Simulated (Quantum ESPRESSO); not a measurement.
# Collinear magnetic orders of NaCrO2 with Quantum ESPRESSO, part 2 of 2

A self-consistent run ends on one state, which hangs on the start. Several orders of NaCrO2 are started in Quantum ESPRESSO and their energies compared.

Quantum ESPRESSO 7.5; LDA with U = 3.5 eV on Cr d (ortho-atomic projectors); plane waves with GBRV 1.5 LDA potentials, no spin-orbit coupling.

So far, absolute magnetization (μB): step 2 (run 1, typed as ferro +) 3.15.

## Step 3: Start 2: antiferro q=(1/2,1/2,1/2) +−

This order needs a doubled cell of 8 atoms. The wavevector q is in fractions of the reciprocal vectors of the crystal's primitive cell, as the cells of these inputs are built from it; moments change sign between cells as cos(2π q·R).

Input file pw.in:

```
&CONTROL
  calculation = 'scf'
  prefix = 'pwscf'
  outdir = './tmp'
  pseudo_dir = './pseudo'
  disk_io = 'nowf'
/
&SYSTEM
  ibrav = 0
  nat = 8
  ntyp = 4
  ecutwfc = 40
  ecutrho = 280
  nbnd = 47
  occupations = 'smearing'
  smearing = 'fd'
  degauss = 0.00367493
  nspin = 2
  starting_magnetization(1) = 0
  starting_magnetization(2) = 0.2143
  starting_magnetization(3) = -0.2143
  starting_magnetization(4) = 0
/
&ELECTRONS
  conv_thr = 1.6d-08
  electron_maxstep = 150
  mixing_beta = 0.3
/
ATOMIC_SPECIES
Na     22.9898 na_lda_v1.5.uspp.F.UPF
Cr1    51.9961 cr_lda_v1.5.uspp.F.UPF
Cr2    51.9961 cr_lda_v1.5.uspp.F.UPF
O      15.9990 o_lda_v1.2.uspp.F.UPF
CELL_PARAMETERS angstrom
   2.9725000000    1.7161740000   10.6436000000
   0.0000000000    1.7161740000   10.6436000000
   1.4862500000   -0.8580870000   10.6436000000
ATOMIC_POSITIONS crystal
Na      0.7500000000    0.5000000000    0.5000000000
Na      0.2500000000    0.5000000000    0.5000000000
Cr1     0.0000000000    0.0000000000    0.0000000000
Cr2     0.5000000000    0.0000000000    0.0000000000
O       0.8664018600    0.2671962800    0.2671962800
O       0.3664018600    0.2671962800    0.2671962800
O       0.6335981400    0.7328037200    0.7328037200
O       0.1335981400    0.7328037200    0.7328037200
K_POINTS automatic
4 8 8 0 0 0
HUBBARD {ortho-atomic}
U Cr1-3d 3.5000
U Cr2-3d 3.5000
```

Launch:

```bash
$ OMP_NUM_THREADS=1 mpirun -n 4 pw.x -nk 4 -in pw.in > pw.out
```

The program printed:

```text
[banner, memory and clock lines left out]
Program PWSCF v.7.5 starts

     Message from routine setup:
     using ibrav=0 with symmetry is DISCOURAGED, use correct ibrav instead

     bravais-lattice index     =            0
     lattice parameter (alat)  =      21.1335  a.u.
     unit-cell volume          =     549.6163 (a.u.)^3
     number of atoms/cell      =            8
     number of atomic types    =            4
     number of electrons       =        70.00
     number of Kohn-Sham states=           47
     kinetic-energy cutoff     =      40.0000  Ry
     charge density cutoff     =     280.0000  Ry
     scf convergence threshold =      1.6E-08
     mixing beta               =       0.3000
     number of iterations used =            8  plain     mixing
     Exchange-correlation= SLA  PZ   NOGX NOGC
                           (   1   1   0   0   0   0   0)
     Hubbard projectors: ortho-atomic
     Hubbard parameters of DFT+U (Dudarev formulation) in eV:
     U(Cr1-3d) =  3.5000
     U(Cr2-3d) =  3.5000

     Internal variables: lda_plus_u =T, lda_plus_u_kind = 0

     Internal variables: orbital_resolved =F, hub_pot_fix =F, apply_U = F

     celldm(1)=  21.133461  celldm(2)=   0.000000  celldm(3)=   0.000000
     celldm(4)=   0.000000  celldm(5)=   0.000000  celldm(6)=   0.000000

     crystal axes: (cart. coord. in units of alat)
               a(1) = (   0.265797   0.153458   0.951737 )
               a(2) = (   0.000000   0.153458   0.951737 )
               a(3) = (   0.132899  -0.076729   0.951737 )

     reciprocal axes: (cart. coord. in units 2 pi/alat)
               b(1) = (  3.762270  2.172147 -0.350237 )
               b(2) = ( -3.762270  2.172147  0.700474 )
               b(3) = ( -0.000000 -4.344294  0.700474 )

     PseudoPot. # 1 for Na read from file:
     na_lda_v1.5.uspp.F.UPF
     Pseudo is Ultrasoft, Zval =  9.0

     PseudoPot. # 2 for Cr read from file:
     cr_lda_v1.5.uspp.F.UPF
     Pseudo is Ultrasoft + core correction, Zval = 14.0

     PseudoPot. # 3 for Cr read from file:
     cr_lda_v1.5.uspp.F.UPF
     Pseudo is Ultrasoft + core correction, Zval = 14.0

     PseudoPot. # 4 for O  read from file:
     o_lda_v1.2.uspp.F.UPF
     Pseudo is Ultrasoft + core correction, Zval =  6.0

     atomic species   valence    mass     pseudopotential
     Na                9.00    22.98980     Na( 1.00)
     Cr1              14.00    51.99610     Cr( 1.00)
     Cr2              14.00    51.99610     Cr( 1.00)
     O                 6.00    15.99900     O ( 1.00)

     Starting magnetic structure
     atomic species   magnetization
     Na              0.000
     Cr1             0.214
     Cr2            -0.214
     O               0.000

     12 Sym. Ops., with inversion, found

   Cartesian axes

     site n.     atom                  positions (alat units)
         1        Na     tau(   1) = (   0.2657970   0.1534580   1.6655391  )
         2        Na     tau(   2) = (   0.1328985   0.0767290   1.1896708  )
         3        Cr1    tau(   3) = (   0.0000000   0.0000000   0.0000000  )
         4        Cr2    tau(   4) = (   0.1328985   0.0767290   0.4758683  )
         5        O      tau(   5) = (   0.2657970   0.1534580   1.3331873  )
         6        O      tau(   6) = (   0.1328985   0.0767290   0.8573190  )
         7        O      tau(   7) = (   0.2657970   0.1534580   1.9978908  )
         8        O      tau(   8) = (   0.1328985   0.0767290   1.5220225  )

     number of k points=    35  Fermi-Dirac smearing, width (Ry)=  0.0037
                       cart. coord. in units 2pi/alat
        k(    1) = (   0.0000000   0.0000000   0.0000000), wk =   0.0039062
        k(    2) = (  -0.0000000  -0.5430367   0.0875592), wk =   0.0234375
        k(    3) = (  -0.0000000  -1.0860735   0.1751185), wk =   0.0234375
        k(    4) = (  -0.0000000  -1.6291102   0.2626777), wk =   0.0234375
        k(    5) = (   0.0000000   2.1721469  -0.3502370), wk =   0.0117188
        [... 30 further k-points ...]

     Dense  grid:    43337 G-vectors     FFT dimensions: ( 120, 120, 120)

     Smooth grid:    18777 G-vectors     FFT dimensions: (  90,  81,  81)

     Check: negative core charge=   -0.000006
     Generating pointlists ...
     new r_m :   0.0867 (alat units)  1.8316 (a.u.) for type    1
     new r_m :   0.0743 (alat units)  1.5707 (a.u.) for type    2
     new r_m :   0.0743 (alat units)  1.5707 (a.u.) for type    3
     new r_m :   0.0743 (alat units)  1.5707 (a.u.) for type    4

     Initial potential from superposition of free atoms

     starting charge      67.9889, renormalised to      70.0000

     negative rho (up, down):  6.561E-04 6.561E-04

     STARTING HUBBARD OCCUPATIONS:

     =================== HUBBARD OCCUPATIONS ===================
     ------------------------ ATOM    3 ------------------------
     Tr[ns(  3)] (up, down, total) =   3.40000  0.00000  3.40000
     Atomic magnetic moment for atom   3 =   3.40000
     [... lines left out ...]
     ------------------------ ATOM    4 ------------------------
     Tr[ns(  4)] (up, down, total) =   0.00000  3.40000  3.40000
     Atomic magnetic moment for atom   4 =  -3.40000
     [... lines left out ...]
     Number of occupied Hubbard levels =    6.8000

     Atomic wfc used for Hubbard projectors are orthogonalized

     Starting wfcs are   46 randomized atomic wfcs +    1 random wfcs

     Self-consistent Calculation

     iteration #  1     ecut=    40.00 Ry     beta= 0.30
     Davidson diagonalization with overlap
     ethr =  1.00E-02,  avg # of iterations =  5.2

     =================== HUBBARD OCCUPATIONS ===================
     ------------------------ ATOM    3 ------------------------
     Tr[ns(  3)] (up, down, total) =   3.46196  0.37938  3.84134
     Atomic magnetic moment for atom   3 =   3.08258
     [... lines left out ...]
     ------------------------ ATOM    4 ------------------------
     Tr[ns(  4)] (up, down, total) =   0.37937  3.46197  3.84134
     Atomic magnetic moment for atom   4 =  -3.08260
     [... lines left out ...]
     Number of occupied Hubbard levels =    7.6827

     negative rho (up, down):  9.577E-04 9.577E-04

     total energy              =    -670.44706608 Ry
     estimated scf accuracy    <       1.76832697 Ry

     total magnetization       =     0.00 Bohr mag/cell
     absolute magnetization    =     6.38 Bohr mag/cell

     iteration #  2     ecut=    40.00 Ry     beta= 0.30
     Davidson diagonalization with overlap
     ethr =  2.53E-03,  avg # of iterations =  2.0

     negative rho (up, down):  1.399E-03 1.399E-03

     total energy              =    -670.63180435 Ry
     estimated scf accuracy    <       0.25378872 Ry

     total magnetization       =     0.00 Bohr mag/cell
     absolute magnetization    =     6.29 Bohr mag/cell

     [... further iterations left out ...]

     iteration # 12     ecut=    40.00 Ry     beta= 0.30
     Davidson diagonalization with overlap
     ethr =  8.53E-11,  avg # of iterations =  2.0

     negative rho (up, down):  3.461E-03 3.461E-03

     total energy              =    -670.64924969 Ry
     estimated scf accuracy    <       0.00000005 Ry

     total magnetization       =     0.00 Bohr mag/cell
     absolute magnetization    =     6.29 Bohr mag/cell

     iteration # 13     ecut=    40.00 Ry     beta= 0.30
     Davidson diagonalization with overlap
     ethr =  7.61E-11,  avg # of iterations =  2.0

     negative rho (up, down):  3.461E-03 3.461E-03

     Magnetic moment per site  (integrated on atomic sphere of radius R)
     atom   1 (R=0.087)  charge=  8.0049  magn=  0.0000
     atom   2 (R=0.087)  charge=  8.0049  magn=  0.0000
     atom   3 (R=0.074)  charge= 10.9760  magn=  2.5156
     atom   4 (R=0.074)  charge= 10.9760  magn= -2.5156
     atom   5 (R=0.074)  charge=  5.5402  magn=  0.0178
     atom   6 (R=0.074)  charge=  5.5402  magn= -0.0178
     atom   7 (R=0.074)  charge=  5.5402  magn= -0.0178
     atom   8 (R=0.074)  charge=  5.5402  magn=  0.0178

     End of self-consistent calculation

     =================== HUBBARD OCCUPATIONS ===================
     ------------------------ ATOM    3 ------------------------
     Tr[ns(  3)] (up, down, total) =   3.61096  0.57830  4.18926
     Atomic magnetic moment for atom   3 =   3.03266
     [... lines left out ...]
     ------------------------ ATOM    4 ------------------------
     Tr[ns(  4)] (up, down, total) =   0.57830  3.61096  4.18926
     Atomic magnetic moment for atom   4 =  -3.03266
     [... lines left out ...]
     Number of occupied Hubbard levels =    8.3785

     [... lines left out ...]
     the Fermi energy is    10.4202 ev

!    total energy              =    -670.64924972 Ry
     estimated scf accuracy    <          1.9E-09 Ry
     smearing contrib. (-TS)   =      -0.00000000 Ry
     internal energy E=F+TS    =    -670.64924972 Ry

     The total energy is F=E-TS. E is the sum of the following terms:
     one-electron contribution =    -330.55448970 Ry
     hartree contribution      =     198.40053856 Ry
     xc contribution           =    -101.53030538 Ry
     ewald contribution        =    -437.20918428 Ry
     Hubbard energy            =       0.24419108 Ry

     total magnetization       =    -0.00 Bohr mag/cell
     absolute magnetization    =     6.29 Bohr mag/cell

     convergence has been achieved in  13 iterations
```

Elapsed: 4.2 min, on 4 MPI ranks of Intel Xeon Platinum 8488C (Sapphire Rapids), shared host; peak memory 1.4 GiB.

Spin moment in the atom's sphere by atom:

```tsv
atom	spin moment in the atom's sphere (μB)
Na1	0.00
Na2	0.00
Cr3	2.52
Cr4	-2.52
O5	0.02
O6	-0.02
O7	-0.02
O8	0.02
```

Numbers from this step:

* smearing term TS: 4.91e-14 eV
* magnetization: 0 μB
* absolute magnetization: 6.294 μB
* final state: antiferromagnetic

## Step 4: Run 3 (antiferro q=(0,0,1/2) +−)

This order needs a doubled cell of 8 atoms.

Input file pw.in:

```
&CONTROL
  calculation = 'scf'
  prefix = 'pwscf'
  outdir = './tmp'
  pseudo_dir = './pseudo'
  disk_io = 'nowf'
/
&SYSTEM
  ibrav = 0
  nat = 8
  ntyp = 4
  ecutwfc = 40
  ecutrho = 280
  nbnd = 47
  occupations = 'smearing'
  smearing = 'fd'
  degauss = 0.00367493
  nspin = 2
  starting_magnetization(1) = 0
  starting_magnetization(2) = 0.2143
  starting_magnetization(3) = -0.2143
  starting_magnetization(4) = 0
/
&ELECTRONS
  conv_thr = 1.6d-08
  electron_maxstep = 150
  mixing_beta = 0.3
/
ATOMIC_SPECIES
Na     22.9898 na_lda_v1.5.uspp.F.UPF
Cr1    51.9961 cr_lda_v1.5.uspp.F.UPF
Cr2    51.9961 cr_lda_v1.5.uspp.F.UPF
O      15.9990 o_lda_v1.2.uspp.F.UPF
CELL_PARAMETERS angstrom
   1.4862500000    0.8580870000    5.3218000000
  -1.4862500000    0.8580870000    5.3218000000
   0.0000000000   -3.4323480000   10.6436000000
ATOMIC_POSITIONS crystal
Na      0.5000000000    0.5000000000    0.2500000000
Na      0.5000000000    0.5000000000    0.7500000000
Cr1     0.0000000000    0.0000000000    0.0000000000
Cr2     0.0000000000    0.0000000000    0.5000000000
O       0.2671962800    0.2671962800    0.1335981400
O       0.2671962800    0.2671962800    0.6335981400
O       0.7328037200    0.7328037200    0.3664018600
O       0.7328037200    0.7328037200    0.8664018600
K_POINTS automatic
8 8 4 0 0 0
HUBBARD {ortho-atomic}
U Cr1-3d 3.5000
U Cr2-3d 3.5000
```

The program printed:

```text
     [... lines left out ...]
Program PWSCF v.7.5 starts
     [... lines left out ...]
     number of atoms/cell      =            8
     [... lines left out ...]
     number of electrons       =        70.00
     number of Kohn-Sham states=           47
     kinetic-energy cutoff     =      40.0000  Ry
     charge density cutoff     =     280.0000  Ry
     scf convergence threshold =      1.6E-08
     [... lines left out ...]
      4 Sym. Ops., with inversion, found
     [... lines left out ...]
     number of k points=    78  Fermi-Dirac smearing, width (Ry)=  0.0037
     [... lines left out ...]
     iteration # 13     ecut=    40.00 Ry     beta= 0.30
     [... lines left out ...]
     Magnetic moment per site  (integrated on atomic sphere of radius R)
     atom   1 (R=0.173)  charge=  8.0047  magn=  0.0000
     atom   2 (R=0.173)  charge=  8.0047  magn=  0.0000
     atom   3 (R=0.149)  charge= 10.9713  magn=  2.4775
     atom   4 (R=0.149)  charge= 10.9714  magn= -2.4775
     atom   5 (R=0.149)  charge=  5.5405  magn= -0.0035
     atom   6 (R=0.149)  charge=  5.5405  magn=  0.0035
     atom   7 (R=0.149)  charge=  5.5405  magn=  0.0035
     atom   8 (R=0.149)  charge=  5.5405  magn= -0.0035
     [... lines left out ...]
     Tr[ns(  3)] (up, down, total) =   3.59058  0.59898  4.18956
     [... lines left out ...]
     Tr[ns(  4)] (up, down, total) =   0.59898  3.59059  4.18957
     [... lines left out ...]
     the Fermi energy is    10.2630 ev
!    total energy              =    -670.65063703 Ry
     estimated scf accuracy    <          1.6E-09 Ry
     smearing contrib. (-TS)   =      -0.00000000 Ry
     [... lines left out ...]
     total magnetization       =    -0.00 Bohr mag/cell
     absolute magnetization    =     6.27 Bohr mag/cell
     convergence has been achieved in  13 iterations
```

The job ended after 3.3 min (4 MPI ranks; peak memory 0.92 GiB).

Spin moment in the atom's sphere by atom:

```tsv
atom	spin moment in the atom's sphere (μB)
Na1	0.00
Na2	0.00
Cr3	2.48
Cr4	-2.48
O5	0.00
O6	0.00
O7	0.00
O8	0.00
```

This step gave:

```
smearing term TS       : 1.02e-13 eV
magnetization          : 0 μB
absolute magnetization : 6.267 μB
final state            : antiferromagnetic
```

## Step 5: The states side by side

An order is kept where moments of 0.15 μB or more survive with the typed signs; meshes match where a doubled cell samples the same k points as the first cell.

Orders:

```tsv
start	final state	typed order kept	energy over the lowest (meV a seeded atom)	largest site moment (μB)	net moment (μB a cell of the first run)	mesh matched	CPU time (s)
ferro +	ferromagnetic	yes	9.296	2.516	3	yes	151.5
antiferro q=(1/2,1/2,1/2) +-	antiferromagnetic	yes	9.438	2.516	0	yes	1000
antiferro q=(0,0,1/2) +-	antiferromagnetic	yes	0	2.477	0	yes	782.8
```

## Step 6: Energy mapping

E = −Σ J e·e over ordered pairs of unit vectors, so each pair counts twice. As many shells are taken as there are differences of energy, so the couplings are solved for and no residual tests the model; further shells are folded in, and shells whose pairs keep their relative signs in all orders cancel and are not probed. Couplings from the energies:

```tsv
pair	distance (Å)	neighbours an atom	J (meV)
Cr-Cr	2.973	6	-1.168
Cr-Cr	5.592	6	0.01176
```

## Step 7: Occupations of the corrected shells in the lowest state

Occupations of the Hubbard shells:

```tsv
block	type	shell	spin	electrons	occupation numbers
3	Cr1	3d	up	3.591	0.303 0.319 0.988 0.989 0.991
3	Cr1	3d	down	0.599	0.062 0.064 0.066 0.200 0.207
4	Cr2	3d	up	0.599	0.062 0.064 0.066 0.200 0.207
4	Cr2	3d	down	3.591	0.303 0.319 0.988 0.989 0.991
```

## Step 8: Results

| Item | Value |
| --- | --- |
| lowest state found | antiferromagnetic (from antiferro q=(0,0,1/2) +-) |
| largest site moment | 2.48 μB |
| next state with moments | ferromagnetic, 9.30 meV a seeded atom higher |
| J of the weightiest shell (Cr-Cr, 2.97 Å; E = −Σ J e·e, ordered pairs) | -1.17 meV |

In words: The largest moment changes by 1.5 % between the kept orders, as for well localised moments. This is the lowest of 3 collinear or spinless starts, no proof of the ground state.

[Logs and program files are shortened in this print: banners, set-up blocks, solver, clock and traceback lines can be left out without a mark of their own.]

[Logs are printed without paths, hosts, clocks, repeated set-up lines and the standing remarks that a program may print on its own settings, such as how far it seeks lower states.]

[Hosts, paths, dates, database ids (printed as entryN), source tags and the programs' standing remarks are cut or masked in the printed files.]

[Where a cell is said to come from a database of computed structures, the database is the Materials Project.]
